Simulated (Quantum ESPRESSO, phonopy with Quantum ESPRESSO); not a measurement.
# LiH (Fm-3m): linear response and finite displacements, part 3 of 4

Aim: phonons of LiH (Fm-3m) by perturbation theory and by displaced supercells.

Quantum ESPRESSO 7.5; DFT PBE, scalar-relativistic, plane waves, GBRV ultrasoft pseudopotentials.

So far, highest frequency (cm⁻¹): step 7 (interpolated phonon bands) 1076. The relaxed cell has a = 4.007 Å (conventional setting).

The database entry behind the starting cell differs from later determinations by our own check (the deuteride, about 0.2 % short), so it need not match the best structure at ambient conditions.

## 8. Sums over the zone

Sums over the zone need many more wavevectors than were solved, so the interpolation is sampled on a dense mesh.

Contents of matdyn.in:

```
&INPUT
  asr    = 'simple'
  flfrc  = 'x.fc'
  dos    = .true.
  fldos  = 'x.dos'
  nk1    = 19
  nk2    = 19
  nk3    = 19
  deltaE = 1.0
/
```

Started as:

```console
> matdyn.x -in matdyn.in > matdyn.out
```

The log of the run:

```text
[banner, memory and clock lines left out]
Program MATDYN v.7.5

 mass for atomic type   1 not given; uses mass from file x.fc
 mass for atomic type   2 not given; uses mass from file x.fc
```

It took 17 s on 1 thread of Intel Xeon Platinum 8375C at 2.90GHz (Ice Lake), shared host.

Read from the output:

* share of modes beyond 3i cm⁻¹ on the dense interpolated mesh: 0

The phonon density of states has structure finer than the step of the table below, so its rows give means over 25 cm⁻¹, whole bins alone (the curve runs from 0 to 1071 cm⁻¹). Peaks (cm⁻¹: height): total 273.0: 0.0211, 413.0: 0.0189, 819.0: 0.0165, 1029.0: 0.0115; H 819.0: 0.0165, 1029.0: 0.0113; Li 273.0: 0.0209, 413.0: 0.0187.

Tetrahedra. Table of phonon density of states by wavenumber; means over each step; values in 1/cm⁻¹/cell:

| wavenumber (cm⁻¹) | total | H | Li |
| --- | --- | --- | --- |
| 25 | 1.0e-5 | 0 | 5.7e-6 |
| 50 | 4.3e-5 | 4.0e-6 | 4.0e-5 |
| 75 | 1.6e-4 | 1.6e-5 | 1.4e-4 |
| 100 | 3.3e-4 | 3.4e-5 | 2.9e-4 |
| 125 | 5.7e-4 | 5.3e-5 | 5.2e-4 |
| 150 | 9.7e-4 | 7.9e-5 | 8.8e-4 |
| 175 | 0.00155 | 1.0e-4 | 0.00144 |
| 200 | 0.00259 | 1.3e-4 | 0.00246 |
| 225 | 0.00446 | 1.5e-4 | 0.00432 |
| 250 | 0.00881 | 1.6e-4 | 0.00865 |
| 275 | 0.0189 | 1.6e-4 | 0.0187 |
| 300 | 0.0195 | 1.5e-4 | 0.0194 |
| 325 | 0.0131 | 1.1e-4 | 0.0130 |
| 350 | 0.00934 | 1.0e-4 | 0.00924 |
| 375 | 0.00624 | 1.1e-4 | 0.00614 |
| 400 | 0.00854 | 1.4e-4 | 0.00840 |
| 425 | 0.0121 | 1.7e-4 | 0.0119 |
| 450 | 0.00677 | 9.0e-5 | 0.00669 |
| 475 | 0.00387 | 4.1e-5 | 0.00383 |
| 500 | 0.00201 | 1.4e-5 | 0.00200 |
| 525 | 1.9e-4 | 0 | 1.9e-4 |
| 550 | 0 | 0 | 0 |
| 575 | 2.9e-5 | 2.6e-5 | 3.9e-6 |
| 600 | 7.3e-4 | 6.5e-4 | 7.5e-5 |
| 625 | 0.00144 | 0.00133 | 1.1e-4 |
| 650 | 0.00210 | 0.00198 | 1.2e-4 |
| 675 | 0.00286 | 0.00274 | 1.2e-4 |
| 700 | 0.00384 | 0.00374 | 1.1e-4 |
| 725 | 0.00526 | 0.00517 | 9.2e-5 |
| 750 | 0.00772 | 0.00765 | 7.7e-5 |
| 775 | 0.0129 | 0.0129 | 6.4e-5 |
| 800 | 0.0150 | 0.0150 | 5.1e-5 |
| 825 | 0.0126 | 0.0126 | 3.5e-5 |
| 850 | 0.00599 | 0.00598 | 1.2e-5 |
| 875 | 0.00487 | 0.00487 | 6.4e-6 |
| 900 | 0.00374 | 0.00374 | 0 |
| 925 | 8.6e-4 | 8.6e-4 | 0 |
| 950 | 0.00197 | 0.00196 | 7.0e-7 |
| 975 | 0.00492 | 0.00491 | 1.1e-5 |
| 1000 | 0.00765 | 0.00761 | 4.4e-5 |
| 1025 | 0.0106 | 0.0105 | 1.5e-4 |
| 1050 | 0.0107 | 0.0103 | 4.0e-4 |

## 9. Zone-centre analysis

A rigid shift of the crystal must cost nothing, but grids and finite bases break this; the acoustic sum rule is imposed before the matrix is diagonalised again. With Born charges the intensities follow, and the static dielectric tensor.

Contents of dynmat.in:

```
&INPUT
  fildyn = 'x.dyn1'
  asr    = 'simple'
  fileig = 'dynmat.eig'
  lperm  = .true.
/
```

Started as:

```console
> dynmat.x -in dynmat.in > dynmat.out
```

The log of the run:

```text
[banner, memory and clock lines left out]
Program DYNMAT v.7.5

     Reading Dynamical Matrix from file x.dyn1
     ...Force constants read
     ...epsilon and Z* read
     A direction for q was not specified:TO-LO splitting will be absent

     Polarizability (A^3 units)
     multiply by 0.464685 for Clausius-Mossotti correction
         4.424161   -0.000000   -0.000000
         0.000000    4.424161    0.000000
        -0.000000    0.000000    4.424161

     IR activities are in (D/A)^2/amu units

# mode   [cm-1]    [THz]      IR
    1     -0.00   -0.0000    0.0000
    2     -0.00   -0.0000    0.0000
    3      0.00    0.0000    0.0000
    4    583.84   17.5030   27.4553
    5    583.84   17.5030   27.4553
    6    583.84   17.5030   27.4553

Electronic dielectric permittivity tensor (relative, adimensional)
         4.455987   -0.000000   -0.000000
         0.000000    4.455987    0.000000
        -0.000000    0.000000    4.455987

 ... with zone-center polar mode contributions
        15.134933   -0.000000   -0.000000
        -0.000000   15.134933   -0.000000
        -0.000000   -0.000000   15.134933
```

Wall time 0.58 s (1 thread).

Read from the output:

- highest optical zone-centre mode (no LO-TO term): 583.8 cm⁻¹
- lowest optical zone-centre mode: 583.8 cm⁻¹
- mean static dielectric constant: 15.13

Unit eigenvectors of the mass-weighted matrix after the sum rule; no LO-TO term. Modes at Γ, with each element's share of the kinetic energy:

| mode | frequency (cm⁻¹) | symmetry | Li % | H % |
| --- | --- | --- | --- | --- |
| 1 | 0.0 | acoustic | 87 | 13 |
| 2 | 0.0 | acoustic | 87 | 13 |
| 3 | 0.0 | acoustic | 87 | 13 |
| 4 | 583.8 | T1u | 13 | 87 |
| 5 | 583.8 | T1u | 13 | 87 |
| 6 | 583.8 | T1u | 13 | 87 |

Displacements in mode 4 (583.8 cm⁻¹), the largest set to 1:
```
Li1 -0.15  0.03  0.00
H2   1.00 -0.23  0.00
```

Degenerate modes summed, no LO-TO term. Infrared lines, with heights relative to the strongest:

| position (cm⁻¹) | lines merged | label | IR intensity, relative |
| --- | --- | --- | --- |
| 584 | 3 | T1u | 100 |

Static dielectric tensor (ions relaxed, fixed cell):

```
15.13  0.00  0.00
 0.00 15.13  0.00
 0.00  0.00 15.13
```

The rule moves no optical mode by more than 0.2 cm⁻¹.

## 10. Sum rules set otherwise (asr no)

Without the rule the raw error of the acoustic modes shows.

Contents of dynmat.in:

```
&INPUT
  fildyn = 'x.dyn1'
  asr    = 'no'
  fileig = 'dynmat.eig'
  lperm  = .true.
/
```

Started as:

```console
> dynmat.x -in dynmat.in > dynmat.out
```

The log of the run:

```text
[banner, memory and clock lines left out]
Program DYNMAT v.7.5

     Reading Dynamical Matrix from file x.dyn1
     ...Force constants read
     ...epsilon and Z* read
     A direction for q was not specified:TO-LO splitting will be absent

     Polarizability (A^3 units)
     multiply by 0.464685 for Clausius-Mossotti correction
         4.424161   -0.000000   -0.000000
         0.000000    4.424161    0.000000
        -0.000000    0.000000    4.424161

     IR activities are in (D/A)^2/amu units

# mode   [cm-1]    [THz]      IR
    1      7.45    0.2232    0.0002
    2      7.45    0.2232    0.0002
    3      7.45    0.2232    0.0002
    4    583.96   17.5068   27.6132
    5    583.96   17.5068   27.6132
    6    583.96   17.5068   27.6132

Electronic dielectric permittivity tensor (relative, adimensional)
         4.455987   -0.000000   -0.000000
         0.000000    4.455987    0.000000
        -0.000000    0.000000    4.455987

 ... with zone-center polar mode contributions
        15.191659    0.000000    0.000000
         0.000000   15.191659    0.000000
         0.000000    0.000000   15.191659
```

The job ended after 0.59 s (1 thread).

This step gave:

- highest optical zone-centre mode (no LO-TO term): 584.0 cm⁻¹
- lowest optical zone-centre mode: 584.0 cm⁻¹
- mean static dielectric constant: 15.19

Zone-centre frequencies as printed; negative means imaginary. Modes:

| mode | frequency (cm⁻¹) |
| --- | --- |
| 1 | 7.45 |
| 2 | 7.45 |
| 3 | 7.45 |
| 4 | 584 |
| 5 | 584 |
| 6 | 584 |

Against the first rule no mode moves by more than 7.5 cm⁻¹.

## 11. Sum rules set otherwise (asr crystal)

The rule can be imposed in more than one way; the choices should agree where the raw error is small.

Contents of dynmat.in:

```
&INPUT
  fildyn = 'x.dyn1'
  asr    = 'crystal'
  fileig = 'dynmat.eig'
  lperm  = .true.
/
```

Started as:

```console
> dynmat.x -in dynmat.in > dynmat.out
```

The log of the run:

```text
[banners, grids, parts of the stress and lines that vanish by symmetry left out]
[banner, memory and clock lines left out]
Program DYNMAT v.7.5

     Reading Dynamical Matrix from file x.dyn1
     ...Force constants read
     ...epsilon and Z* read
     Acoustic Sum Rule: || Z*(ASR) - Z*(orig)|| =    9.644176E-03
     Acoustic Sum Rule: ||dyn(ASR) - dyn(orig)||=    3.058639E-05
     A direction for q was not specified:TO-LO splitting will be absent

     Polarizability (A^3 units)
     multiply by 0.464685 for Clausius-Mossotti correction
         4.424161   -0.000000   -0.000000
         0.000000    4.424161    0.000000
[...]
IR activities are in (D/A)^2/amu units

# mode   [cm-1]    [THz]      IR
    1     -0.00   -0.0000    0.0000
    2     -0.00   -0.0000    0.0000
    3     -0.00   -0.0000    0.0000
    4    583.94   17.5062   27.4553
    5    583.94   17.5062   27.4553
    6    583.94   17.5062   27.4553

Electronic dielectric permittivity tensor (relative, adimensional)
[...]
... with zone-center polar mode contributions
[...]
0.000000   15.131012    0.000000
         0.000000    0.000000   15.131012
```

It took 0.58 s on 1 thread.

Read from the output:

| Item | Value |
| --- | --- |
| highest optical zone-centre mode (no LO-TO term) | 583.9 cm⁻¹ |
| lowest optical zone-centre mode | 583.9 cm⁻¹ |
| mean static dielectric constant | 15.13 |

Zone-centre frequencies as printed; negative means imaginary. Modes:

| mode | frequency (cm⁻¹) |
| --- | --- |
| 1 | 0 |
| 2 | 0 |
| 3 | 0 |
| 4 | 583.9 |
| 5 | 583.9 |
| 6 | 583.9 |

Against the first rule no mode moves by more than 0.2 cm⁻¹.

## 12. The LO-TO splitting (1 0 0)

A longitudinal polar mode sets up a macroscopic field that stiffens it; the term hangs on the direction from which q goes to zero.

Contents of dynmat.in:

```
&INPUT
  fildyn = 'x.dyn1'
  asr    = 'simple'
  fileig = 'dynmat.eig'
  q(1)   = 1.0
  q(2)   = 0.0
  q(3)   = 0.0
/
```

Started as:

```console
> dynmat.x -in dynmat.in > dynmat.out
```

The log of the run:

```text
[banner, memory and clock lines left out]
Program DYNMAT v.7.5

     Reading Dynamical Matrix from file x.dyn1
     ...Force constants read
     ...epsilon and Z* read

     Polarizability (A^3 units)
     multiply by 0.464685 for Clausius-Mossotti correction
         4.424161   -0.000000   -0.000000
         0.000000    4.424161    0.000000
        -0.000000    0.000000    4.424161

     IR activities are in (D/A)^2/amu units

# mode   [cm-1]    [THz]      IR
    1     -0.00   -0.0000    0.0000
    2      0.00    0.0000    0.0000
    3      0.00    0.0000    0.0000
    4    583.84   17.5030   27.4553
    5    583.84   17.5030   27.4553
    6   1075.99   32.2574   27.4553
```

Run time: 0.59 s. Hardware: 1 thread.

Numbers from this step:

- highest mode moved by the LO-TO term: 1076 cm⁻¹

Zone-centre frequencies as printed; negative means imaginary. Modes:

| mode | frequency (cm⁻¹) |
| --- | --- |
| 1 | 0 |
| 2 | 0 |
| 3 | 0 |
| 4 | 583.8 |
| 5 | 583.8 |
| 6 | 1076 |

The field moves one mode, from 584 to 1076 cm⁻¹; the others stay.

## 13. The dispersion under another sum rule (asr no)

The sum rule corrects the force constants themselves, so it can shift branches at any wavevector, low ones most.

Contents of matdyn.in:

```
&INPUT
  asr              = 'no'
  flfrc            = 'x.fc'
  flfrq            = 'x.freq'
  flvec            = 'x.modes'
  q_in_band_form   = .true.
  q_in_cryst_coord = .true.
/
8
  0.0000000   0.0000000   0.0000000   8  ! GAMMA
  0.0000000   0.5000000   0.5000000   8  ! X
 -0.0000000   0.6250000   0.3750000   1  ! U
 -0.3750000   0.3750000   0.0000000   8  ! K
  0.0000000   0.0000000   0.0000000   8  ! GAMMA
 -0.0000000   0.5000000   0.0000000   8  ! L
 -0.2500000   0.5000000   0.2500000   8  ! W
  0.0000000   0.5000000   0.5000000   1  ! X
```

Started as:

```console
> matdyn.x -in matdyn.in > matdyn.out
```

The log of the run:

```text
[banner, memory and clock lines left out]
Program MATDYN v.7.5

 mass for atomic type   1 not given; uses mass from file x.fc
 mass for atomic type   2 not given; uses mass from file x.fc
```

Wall time 0.59 s (1 thread).

Numbers from this step:

| Quantity | Value |
| --- | --- |
| lowest frequency on the path | 7.447 cm⁻¹ |

Matdyn.x, sum rule no. The phonon branches at the labelled points (cm⁻¹):

| point | branch 1 | branch 2 | branch 3 | branch 4 | branch 5 | branch 6 |
| --- | --- | --- | --- | --- | --- | --- |
| Γ | 7 | 7 | 7 | 584 | 584 | 1076 |
| halfway | 258 | 258 | 344 | 713 | 713 | 1051 |
| X | 314 | 314 | 414 | 819 | 819 | 1032 |
| halfway | 309 | 338 | 410 | 819 | 843 | 1016 |
| U | 296 | 388 | 399 | 814 | 902 | 972 |
| jump to K | 296 | 388 | 399 | 814 | 902 | 972 |
| halfway | 224 | 289 | 387 | 708 | 743 | 1050 |
| Γ | 7 | 7 | 7 | 584 | 584 | 1076 |
| halfway | 212 | 212 | 364 | 677 | 677 | 1072 |
| L | 272 | 272 | 521 | 770 | 770 | 1065 |
| halfway | 286 | 330 | 467 | 798 | 856 | 1005 |
| W | 339 | 380 | 380 | 846 | 928 | 928 |
| halfway | 326 | 337 | 406 | 832 | 852 | 1001 |
| X | 314 | 314 | 414 | 819 | 819 | 1032 |

The phonon branches as a text plot (rows in cm⁻¹):

```
   1054 |*************          *********************
   1009 |             ***   ****                     **      ****
    965 |                ***                           **  **
    920 |                 **                            ****
    876 |               **  **                        **    *
    831 |          ********                          * **********
    787 |         *        *****                 ******
    742 |       **            ***              **
    698 |     **                ***         ***
    653 |    *                   **        *
    609 | ***                      ***  ***
    564 |*                            **
    519 |                                       *****
    475 |                                      *     **
    430 |          ******  *****             **        **     ***
    386 |       ***      ***    *           *           ******
    341 |     **      ***   **** **                   ** *******
    297 |    *  ************    *          *      *******      **
    252 |     **            **** **          *******
    208 |  ***                  *****    ** *
    163 |  **                      **      *
    119 | *                        ***  ***
     74 | *                          *  *
     30 |*                            **
         Γ           X  U|K            Γ         L        W     X
```

At the labelled points the branches move by no more than 7.5 cm⁻¹.

## 14. Displaced cells

Forces on all atoms of a supercell with one atom moved give a row of the force constants; symmetry keeps the number of cells small.

phonopy's generate_displacements, with the cell and distance of the script printed below, gave the displaced supercells; each was written as a pw.x input.

Contents of disp-001.in:

```
&CONTROL
  calculation = 'scf'
  prefix      = 'x'
  outdir      = './tmp'
  pseudo_dir  = './pseudo'
  tprnfor     = .true.
/
&SYSTEM
  ibrav       = 0
  nat         = 16
  ntyp        = 2
  ecutwfc     = 45.0
  ecutrho     = 270.0
  occupations = 'fixed'
  nbnd        = 18
/
&ELECTRONS
  conv_thr         = 1.0d-10
  mixing_beta      = 0.7
  electron_maxstep = 100
/
ATOMIC_SPECIES
 Li      6.9400  Li.upf
 H       1.0080  H.upf
CELL_PARAMETERS angstrom
    -4.007217443    0.000000000    4.007217443
     0.000000000    4.007217443    4.007217443
    -4.007217443    4.007217443    0.000000000
ATOMIC_POSITIONS crystal
 Li     0.003529166   0.000000000   0.000000000
 Li     0.500000000   0.000000000   0.000000000
 Li     0.000000000   0.500000000   0.000000000
 Li     0.500000000   0.500000000   0.000000000
 Li     0.000000000   0.000000000   0.500000000
 Li     0.500000000   0.000000000   0.500000000
 Li     0.000000000   0.500000000   0.500000000
 Li     0.500000000   0.500000000   0.500000000
 H      0.250000000   0.250000000   0.250000000
 H      0.750000000   0.250000000   0.250000000
 H      0.250000000   0.750000000   0.250000000
 H      0.750000000   0.750000000   0.250000000
 H      0.250000000   0.250000000   0.750000000
 H      0.750000000   0.250000000   0.750000000
 H      0.250000000   0.750000000   0.750000000
 H      0.750000000   0.750000000   0.750000000
K_POINTS automatic
 4 4 4 0 0 0
```

Started as:

```console
> OMP_NUM_THREADS=1 pw.x -in disp-001.in > disp-001.out
```

The log of the run:

```text
[banners, grids, parts of the stress and lines that vanish by symmetry left out]
[banner, memory and clock lines left out]
Program PWSCF v.7.5

[...]
kinetic-energy cutoff     =      45.0000  Ry
     charge density cutoff     =     270.0000  Ry
     scf convergence threshold =      1.0E-10
[...]
Exchange-correlation=  SLA  PW   PBX  PBC
                           (   1   4   3   4   0   0   0)
[...]
4 Sym. Ops. (no inversion) found
[...]
number of k points=    18
[...]
End of self-consistent calculation
[...]
highest occupied, lowest unoccupied level (ev):     0.6361    3.6200
!    total energy              =    -125.59807511 Ry
[...]
convergence has been achieved in   9 iterations
[...]
atom    1 type  1   force =     0.00171838   -0.00000000   -0.00171838
     atom    2 type  1   force =    -0.00069231   -0.00000000    0.00069231
     atom    3 type  1   force =     0.00002780    0.00046109    0.00023088
     atom    4 type  1   force =    -0.00023088   -0.00046109   -0.00002780
     atom    5 type  1   force =    -0.00023088    0.00046109   -0.00002780
     atom    6 type  1   force =     0.00002780   -0.00046109    0.00023088
     atom    7 type  1   force =     0.00023018   -0.00000000   -0.00023018
     atom    8 type  1   force =    -0.00024274   -0.00000000    0.00024274
     atom    9 type  2   force =     0.00001567   -0.00000148   -0.00001567
     atom   10 type  2   force =    -0.00011439   -0.00000314    0.00011439
     atom   11 type  2   force =    -0.00010559    0.00000000    0.00011591
     atom   12 type  2   force =    -0.00011264    0.00000000    0.00007576
     atom   13 type  2   force =    -0.00011591    0.00000000    0.00010559
     atom   14 type  2   force =    -0.00007576    0.00000000    0.00011264
     atom   15 type  2   force =    -0.00011439    0.00000314    0.00011439
     atom   16 type  2   force =     0.00001567    0.00000148   -0.00001567
     Total force =     0.002880     Total SCF correction =     0.000001

     XML data file, charge density, pseudopotentials, collected wavefunctions
```

It took 25 s on 1 thread.

## 15. Forces on displaced supercells

disp-002.in, as its differences from disp-001.in of step 14:

```diff
@@ -29,3 +29,3 @@
 ATOMIC_POSITIONS crystal
- Li     0.003529166   0.000000000   0.000000000
+ Li     0.000000000   0.000000000   0.000000000
  Li     0.500000000   0.000000000   0.000000000
@@ -37,3 +37,3 @@
  Li     0.500000000   0.500000000   0.500000000
- H      0.250000000   0.250000000   0.250000000
+ H      0.253529166   0.250000000   0.250000000
  H      0.750000000   0.250000000   0.250000000
```

Started as:

```console
> OMP_NUM_THREADS=1 pw.x -in disp-002.in > disp-002.out
```

The log of the run:

```text
[banners, grids, parts of the stress and lines that vanish by symmetry left out]
[banner, memory and clock lines left out]
Program PWSCF v.7.5

[...]
kinetic-energy cutoff     =      45.0000  Ry
     charge density cutoff     =     270.0000  Ry
     scf convergence threshold =      1.0E-10
[...]
Exchange-correlation=  SLA  PW   PBX  PBC
                           (   1   4   3   4   0   0   0)
[...]
4 Sym. Ops. (no inversion) found ( 2 have fractional translation)
[...]
number of k points=    18
[...]
End of self-consistent calculation
[...]
highest occupied, lowest unoccupied level (ev):     0.6361    3.6202
!    total energy              =    -125.59808162 Ry
[...]
convergence has been achieved in  10 iterations
[...]
atom    1 type  1   force =     0.00001569    0.00000192   -0.00001569
     atom    2 type  1   force =    -0.00011435    0.00000118    0.00011435
     atom    3 type  1   force =    -0.00007518    0.00000000    0.00011327
     atom    4 type  1   force =    -0.00011527   -0.00000000    0.00010618
     atom    5 type  1   force =    -0.00011327    0.00000000    0.00007518
     atom    6 type  1   force =    -0.00010618   -0.00000000    0.00011527
     atom    7 type  1   force =    -0.00011435   -0.00000118    0.00011435
     atom    8 type  1   force =     0.00001569   -0.00000192   -0.00001569
     atom    9 type  2   force =     0.00147468   -0.00000000   -0.00147468
     atom   10 type  2   force =    -0.00037823   -0.00000000    0.00037823
     atom   11 type  2   force =     0.00000573    0.00018371    0.00019446
     atom   12 type  2   force =    -0.00019446   -0.00018371   -0.00000573
     atom   13 type  2   force =    -0.00019446    0.00018371   -0.00000573
     atom   14 type  2   force =     0.00000573   -0.00018371    0.00019446
     atom   15 type  2   force =    -0.00001076   -0.00000000    0.00001076
     atom   16 type  2   force =    -0.00010102   -0.00000000    0.00010102
     Total force =     0.002254     Total SCF correction =     0.000001

     XML data file, charge density, pseudopotentials, collected wavefunctions
```

Wall time 30 s (1 thread).

(Continued in part 4 of 4.)

[Host names and launcher messages were left out of these logs when they were recorded.]

[Logs are printed without paths, hosts, clocks, repeated set-up lines and the standing remarks that a program may print on its own settings, such as how far it seeks lower states.]

[Hosts, paths, dates, database ids (printed as entryN), source tags and the programs' standing remarks are cut or masked in the printed files.]
